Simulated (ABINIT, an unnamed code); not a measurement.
# CuCl (R3m): changed settings of a GW run in ABINIT

Aim: change inputs of a GW run on CuCl (R3m) and see what moves.

Program: ABINIT 10.8.3. Level of theory: LDA and many-body steps on it, plane waves. Results are calculated unless marked as measured.

In doubt: a PseudoDojo file used here is known to give poor structures and forces, which bears on pressures, cells, forces and phonons.

**1. The structure**

The structure is trigonal, space group R3m (No. 160). Conventional cell: a = 3.834 Å, b = 3.834 Å, c = 9.206 Å, α = 90.00°, β = 90.00°, γ = 120.00°. Nearest to Cu lie 4 Cl at 2.32 to 2.38 Å. Nearest to Cl lie 4 Cu at 2.32 to 2.38 Å. Farther neighbours and most contacts between anions are not listed.

As a file:

```cif
data_structure
_symmetry_space_group_name_H-M 'R3m:H'
_symmetry_Int_Tables_number 160
_cell_length_a 3.8343
_cell_length_b 3.8343
_cell_length_c 9.2057
_cell_angle_alpha 90.000
_cell_angle_beta 90.000
_cell_angle_gamma 120.000
_cell_volume 117.21
loop_
_atom_site_label
_atom_site_type_symbol
_atom_site_symmetry_multiplicity
_atom_site_Wyckoff_symbol
_atom_site_fract_x
_atom_site_fract_y
_atom_site_fract_z
_atom_site_occupancy
Cu1 Cu 3 a 0.33333 0.66667 0.65396 1
Cl1 Cl 3 a 0.33333 0.66667 0.91237 1
```

The cell and positions are those that the Materials Project relaxed with its own functionals (PBE, PBE+U or r2SCAN), kept fixed. This is not the form that CuCl usually takes at ambient conditions.

**2. Screening, 4×4×4 mesh, 49 bands, screening to 114.3 eV**

This step: ABINIT 10.8.3; RPA screening on LDA, plane waves, norm-conserving pseudopotentials.

The RPA dielectric matrix is built and inverted for each q.

File run.abi:

```
acell 3*1.0 Angstrom
rprim 
  1.917158992637 1.106872260478 3.068559507900
  -1.917158992637 1.106872260478 3.068559507900
  -0.000000000000 -2.213744520957 3.068559507900
ntypat 2
znucl 29 17
natom 2
typat 1 2
xred 
  0.987294000000 0.987294000000 0.987294000000
  0.245706000000 0.245706000000 0.245706000000
pp_dirpath "pseudos"
pseudos "Cu.upf, Cl.upf"
ecut 38
ngkpt 4 4 4
nshiftk 1
shiftk 0 0 0
kptopt 1
chksymbreak 0
istwfk *1
occopt 1
irdwfk 1
optdriver 3
nband 49
ecuteps 4.2
inclvkb 2
awtr 1
symchi 1
indata_prefix "in"
outdata_prefix "out"
tmpdata_prefix "tmp"
```

The run is started by

```
$ OMP_NUM_THREADS=1 mpirun -n 4 abinit run.abi > log
```

The log of the run:

```text
.Version 10.8.3 of ABINIT. v10.8.2 released Aug 2026.

 Symmetries : space group R3 m (#160); Bravais hR (rhombohedral)
[... echo of the input left out ...]
== DATASET  1 ==================================================================
-   mpi_nproc: 4, omp_nthreads: 1 (-1 if OMP is not activated)

--- !DatasetInfo
iteration_state: {dtset: 1, }
dimensions: {natom: 2, nkpt: 13, mband: 49, nsppol: 1, nspinor: 1, nspden: 1, mpw: 2970, }
cutoff_energies: {ecut:  38.0, pawecutdg:  -1.0, }
electrons: {nelect:   2.60000000E+01, charge:   0.00000000E+00, occopt:   1.00000000E+00, tsmear:   1.00000000E-02, }

 SCREENING: Calculation of the susceptibility and dielectric matrices

 Based on a program developped by R.W. Godby, V. Olevano, G. Onida, and L. Reining.
 Incorporated in ABINIT by V. Olevano, G.-M. Rignanese, and M. Torrent.
.Using double precision arithmetic ; gwpc =  8

[... cell and pseudopotentials left out ...]
--------------------------------------------------------------------------------

 ==== K-mesh for the wavefunctions ====
 Number of points in the irreducible wedge :    13
[... list of points left out ...]
 Together with  6 symmetry operations and time-reversal symmetry
 yields    64 points in the full Brillouin Zone.

 ==== Q-mesh for the screening function ====
 Number of points in the irreducible wedge :    13
[... list of points left out ...]
 Together with  6 symmetry operations and time-reversal symmetry
 yields    64 points in the full Brillouin Zone.

 setmesh: FFT mesh size selected  =    27x   27x   27
          total number of points  =        19683

 vcoul_init : cutoff-mode = AUXILIARY_FUNCTION
 q-points for optical limit:   1
     1)      0.000010    0.000020    0.000030

- screening: taking advantage of time-reversal symmetry
- Maximum band index for partially occupied states nbvw = 13
- Remaining bands to be divided among processors   nbcw = 36
- Number of bands treated by each node ~9

 Number of electrons calculated from density =   26.0000; Expected =   26.0000
 average of density, n =  0.098613
 r_s =    1.3427
 omega_plasma =   30.2917 [eV]

 calculating chi0 at frequencies [eV] :
  1    0.000000E+00    0.000000E+00
  2    0.000000E+00    3.029167E+01

--------------------------------------------------------------------------------
  q-point number  1        q = ( 0.000000, 0.000000, 0.000000) [r.l.u.]
--------------------------------------------------------------------------------
[... chi0 elements left out ...]
 For q-point:  0.000010 0.000020 0.000030
  dielectric constant =  23.7879
  dielectric constant without local fields =  24.3307

  Average fulfillment of the sum rule on Im[epsilon] for q-point    1 :     30.26  [%]
[... wings left out ...]
  q-point number  2        q = ( 0.250000, 0.000000, 0.000000) [r.l.u.]
--------------------------------------------------------------------------------
[... chi0 elements left out ...]
  Average fulfillment of the sum rule on Im[epsilon] for q-point    2 :     40.41  [%]

 [... 11 further q-points ...]
```

Elapsed: 20 s, on 4 MPI ranks of Arm Neoverse V1, shared host; peak memory 0.68 GiB.

Numbers from this step:

```yaml
eps_infinity_with_local_fields_on_this_mesh_along_the_program_s_q_direction: 23.79
the_same_without_local_fields: 24.33
plasma_frequency: 30.29 eV
plane_waves_in_the_screening_matrix: 113
```

Local fields lower ε∞ by 2 %. On a Γ-centred mesh this coarse the value itself is usually too large, while a short band sum pulls it down.

**3. Base**

The self-energy is evaluated for the states that the input lists, and the levels follow from it, in one-shot runs by the linearised quasiparticle equation.

This step: G0W0 on LDA, plane waves, norm-conserving pseudopotentials.

Edit run.abi of step 2 so:

```diff
@@ -23,8 +23,15 @@
 irdwfk 1
-optdriver 3
+optdriver 4
 nband 49
+gwcalctyp 0
+ecutsigx 38
+symsigma 1
+nkptgw 1
+kptgw 
+  0.0000000000 0.0000000000 0.0000000000
+bdgw 
+  12 16
 ecuteps 4.2
-inclvkb 2
-awtr 1
-symchi 1
+irdscr 1
+ppmodel 1
 indata_prefix "in"
```

The log of the run:

```text
.Version 10.8.3 of ABINIT. v10.8.2 released Aug 2026.

 Symmetries : space group R3 m (#160); Bravais hR (rhombohedral)
[... echo of the input left out ...]
== DATASET  1 ==================================================================
-   mpi_nproc: 4, omp_nthreads: 1 (-1 if OMP is not activated)

--- !DatasetInfo
iteration_state: {dtset: 1, }
dimensions: {natom: 2, nkpt: 13, mband: 49, nsppol: 1, nspinor: 1, nspden: 1, mpw: 2970, }
cutoff_energies: {ecut:  38.0, pawecutdg:  -1.0, }
electrons: {nelect:   2.60000000E+01, charge:   0.00000000E+00, occopt:   1.00000000E+00, tsmear:   1.00000000E-02, }

 SIGMA: Calculation of the GW corrections

 Based on a program developped by R.W. Godby, V. Olevano, G. Onida, and L. Reining.
 Incorporated in ABINIT by V. Olevano, G.-M. Rignanese, and M. Torrent.
.Using double precision arithmetic ; gwpc =  8

[... cell and pseudopotentials left out ...]
--------------------------------------------------------------------------------

 ==== K-mesh for the wavefunctions ====
 Number of points in the irreducible wedge :    13
[... list of points left out ...]
 Together with  6 symmetry operations and time-reversal symmetry
 yields    64 points in the full Brillouin Zone.

 ==== Q-mesh for screening function ====
 Number of points in the irreducible wedge :    13
[... list of points left out ...]
 Together with  6 symmetry operations and time-reversal symmetry
 yields    64 points in the full Brillouin Zone.

 vcoul_init : cutoff-mode = AUXILIARY_FUNCTION
 q-points for optical limit:   1
     1)      0.000010    0.000020    0.000030
 setmesh: FFT mesh size selected  =    40x   40x   40
          total number of points  =        64000

 Number of electrons calculated from density =   26.0000; Expected =   26.0000
 average of density, n =  0.098613
 r_s =    1.3427
 omega_plasma =   30.2917 [eV]

 === KS Band Gaps ===
  >>>> For spin  1
   Minimum direct gap =   0.3953 [eV], located at k-point      :   0.0000  0.0000  0.0000
   Fundamental gap    =   0.3953 [eV], Top of valence bands at :   0.0000  0.0000  0.0000
                                       Bottom of conduction at :   0.0000  0.0000  0.0000
 SIGMA fundamental parameters:
 PLASMON POLE MODEL  1
 number of plane-waves for SigmaX                 2921
 number of plane-waves for SigmaC and W            113
 number of plane-waves for wavefunctions          2921
 number of bands                                    49
 number of independent spin polarizations            1
 number of spinorial components                      1
 number of k-points in IBZ                          13
 number of q-points in IBZ                          13
 number of symmetry operations                       6
 number of k-points in BZ                           64
 number of q-points in BZ                           64
 number of frequencies for dSigma/dE                 9
 frequency step for dSigma/dE [eV]                0.25
 number of omega for Sigma on real axis              0
 max omega for Sigma on real axis  [eV]           0.00
 zcut for avoiding poles [eV]                     0.10

 EPSILON^-1 parameters (SCR file):
 dimension of the eps^-1 matrix on file            113
 dimension of the eps^-1 matrix used               113
 number of plane-waves for wavefunctions          2921
 number of bands                                    49
 number of q-points in IBZ                          13
 number of frequencies                               2
 number of real frequencies                          1
 number of imag frequencies                          1

 matrix elements of self-energy operator (all in [eV])

 Perturbative Calculation

--- !SelfEnergy_ee
iteration_state: {dtset: 1, }
kpoint     : [   0.000,    0.000,    0.000, ]
spin       : 1
KS_gap     :    0.395
QP_gap     :    1.537
Delta_QP_KS:    1.142
data: !SigmaeeData |
     Band     E0 <VxcDFT>   SigX SigC(E0)      Z dSigC/dE  Sig(E)    E-E0       E
       12   4.199 -28.327 -35.313   6.421   0.739  -0.354 -28.745  -0.417   3.781
       13   4.199 -28.327 -35.313   6.421   0.739  -0.354 -28.745  -0.417   3.781
       14   4.594 -11.479  -6.850  -3.731   0.808  -0.238 -10.754   0.725   5.319
       15  10.662 -11.649  -6.002  -4.249   0.807  -0.239 -10.521   1.128  11.790
       16  10.662 -11.649  -6.002  -4.249   0.807  -0.239 -10.521   1.128  11.790

== END DATASET(S) ==============================================================
================================================================================

 -outvars: echo values of variables after computation  --------
           etotal      0.0000000000E+00
            nband          49
             nkpt          13
          spgroup         160
 [... the other variables as echoed above ...]

 Calculation completed.
```

Run time: 3.3 s. Hardware: 4 MPI ranks; peak memory 0.51 GiB; 13 s of CPU time.

Numbers from this step:

```yaml
g0w0_gap_on_the_points_computed: 1.538 eV
starting_gap_on_the_mesh: 0.3953 eV
k_of_the_valence_top: 0, 0, 0
k_of_the_conduction_bottom: 0, 0, 0
z_at_the_valence_top: 0.739
z_at_the_conduction_bottom: 0.808
least_direct_g0w0_gap_on_the_computed_points: 1.538 eV
```

The gap on the mesh goes from 0.40 eV to 1.54 eV, a correction of +1.14 eV.

**4. Contour deformation on a plasmon-pole file**

Edit run.abi of step 3 so:

```diff
@@ -25,3 +25,3 @@
 nband 49
-gwcalctyp 0
+gwcalctyp 2
 ecutsigx 38
@@ -35,3 +35,2 @@
 irdscr 1
-ppmodel 1
 indata_prefix "in"
```

The log of the run:

```text
.Version 10.8.3 of ABINIT. v10.8.2 released Aug 2026.

 Symmetries : space group R3 m (#160); Bravais hR (rhombohedral)
================================================================================
 Values of the parameters that define the memory need of the present run
     intxc =       0    ionmov =       0      iscf =       7    lmnmax =       6
     lnmax =       6     mgfft =      40  mpssoang =       3    mqgrid =    3001
     natom =       2  nloc_mem =       1    nspden =       1   nspinor =       1
    nsppol =       1      nsym =       6    n1xccc =    2501    ntypat =       2
    occopt =       1   xclevel =       1
-    mband =          49        mffmem =           1         mkmem =           4
       mpw =        2970          nfft =       64000          nkpt =          13
================================================================================
  Rough estimation (10% accuracy) of disk space for files :
================================================================================

--------------------------------------------------------------------------------
------------- Echo of variables that govern the present computation ------------
--------------------------------------------------------------------------------
 -outvars: echo values of preprocessed input variables --------
            acell      1.8897261259E+00  1.8897261259E+00  1.8897261259E+00 Bohr

             bdgw          12      16
      chksymbreak           0
             ecut      3.80000000E+01 Hartree
          ecuteps      4.20000000E+00 Hartree
         ecutsigx      3.80000000E+01 Hartree
          ecutwfn      3.80000000E+01 Hartree
-          fftalg         312
        gwcalctyp           2
           irdscr           1
           irdwfk           1

[...]
setmesh: FFT mesh size selected  =    40x   40x   40
          total number of points  =        64000

 Number of electrons calculated from density =   26.0000; Expected =   26.0000
 average of density, n =  0.098613
 r_s =    1.3427
 omega_plasma =   30.2917 [eV]

 === KS Band Gaps ===
  >>>> For spin  1
   Minimum direct gap =   0.3953 [eV], located at k-point      :   0.0000  0.0000  0.0000
   Fundamental gap    =   0.3953 [eV], Top of valence bands at :   0.0000  0.0000  0.0000
                                       Bottom of conduction at :   0.0000  0.0000  0.0000
 SIGMA fundamental parameters:
 CONTOUR DEFORMATION
 number of plane-waves for SigmaX                 2921
 number of plane-waves for SigmaC and W            113
 number of plane-waves for wavefunctions          2921
 number of bands                                    49
 number of independent spin polarizations            1
 number of spinorial components                      1
 number of k-points in IBZ                          13
 number of q-points in IBZ                          13
 number of symmetry operations                       6
 number of k-points in BZ                           64
 number of q-points in BZ                           64
 number of frequencies for dSigma/dE                 9
 frequency step for dSigma/dE [eV]                0.25
 number of omega for Sigma on real axis              0
 max omega for Sigma on real axis  [eV]           0.00
 zcut for avoiding poles [eV]                     0.10

 EPSILON^-1 parameters (SCR file):
 dimension of the eps^-1 matrix on file            113
 dimension of the eps^-1 matrix used               113
 number of plane-waves for wavefunctions          2921
 number of bands                                    49
 number of q-points in IBZ                          13
 number of frequencies                               2
 number of real frequencies                          1
 number of imag frequencies                          1

 matrix elements of self-energy operator (all in [eV])

 Perturbative Calculation

--- !ERROR
message: |
    Fatal error

--- !ERROR
message: |
    Fatal error

--- from the log ---
Fatal error
```

Elapsed: 2.5 s, on 4 MPI ranks; peak memory 0.16 GiB.

The run stopped with an error after 2.5 s.

The fault put into this input: contour deformation on a plasmon-pole file.

**5. The runs together**

Times are wall times on 4 MPI ranks of Arm Neoverse V1, shared host, good to a factor of about two. A run's time includes the screening step that it read.

| run | mesh | bands | screening cutoff (eV) | DFT gap (eV) | gap on the mesh (eV) | direct (eV) | ε∞ used | time |
| --- | --- | --- | --- | --- | --- | --- | --- | --- |
| base | 4×4×4 | 49 | 114.3 | 0.395 | 1.538 | 1.538 | 23.79 | 24 s |

**6. Outcome**

```yaml
base: 1.538 eV
known_limits: not at the basis limit; d shell near the gap, gap tends to lie low; coarse k mesh
```

**Reading.** Bands and cutoff are finite, so the gap is not at the basis limit. The miss can reach some tenths of an eV and take either sign; the mesh is an error of its own. In the G0W0 run levels were corrected at 1 k point alone, so a gap called «on the mesh» is the least over those, and an edge elsewhere would be missed. The 4×4×4 mesh is coarse for this cell, which bears on the long-range parts of exchange and screening. A d shell, filled or nearly so, lies near the gap. One-shot GW converges very slowly in bands there, not always from below, and on a semilocal start the gap tends to come out low; starts rich in exact exchange can overshoot instead.

[Paths, hosts, dates, memory and timing lines, banners, echoed tables and standing remarks are left out of the program output.]

[Logs are printed without paths, hosts, clocks, repeated set-up lines and the standing remarks that a program may print on its own settings, such as how far it seeks lower states.]

[Runs of the session that timed out or met a known fault of the program may be left out.]

[Hosts, paths, dates, database ids (printed as entryN), source tags and the programs' standing remarks are cut or masked in the printed files.]

[G0W0 gaps are taken among the corrected bands and points alone; a level outside them can change the order at an edge.]

[Where the unnamed code stands beside ABINIT at settings called matched, ABINIT's density can come from a denser mesh and the files from another edition; pairs whose starting gaps differed by over 0.03 eV were left out, so agreement reads better than it is.]
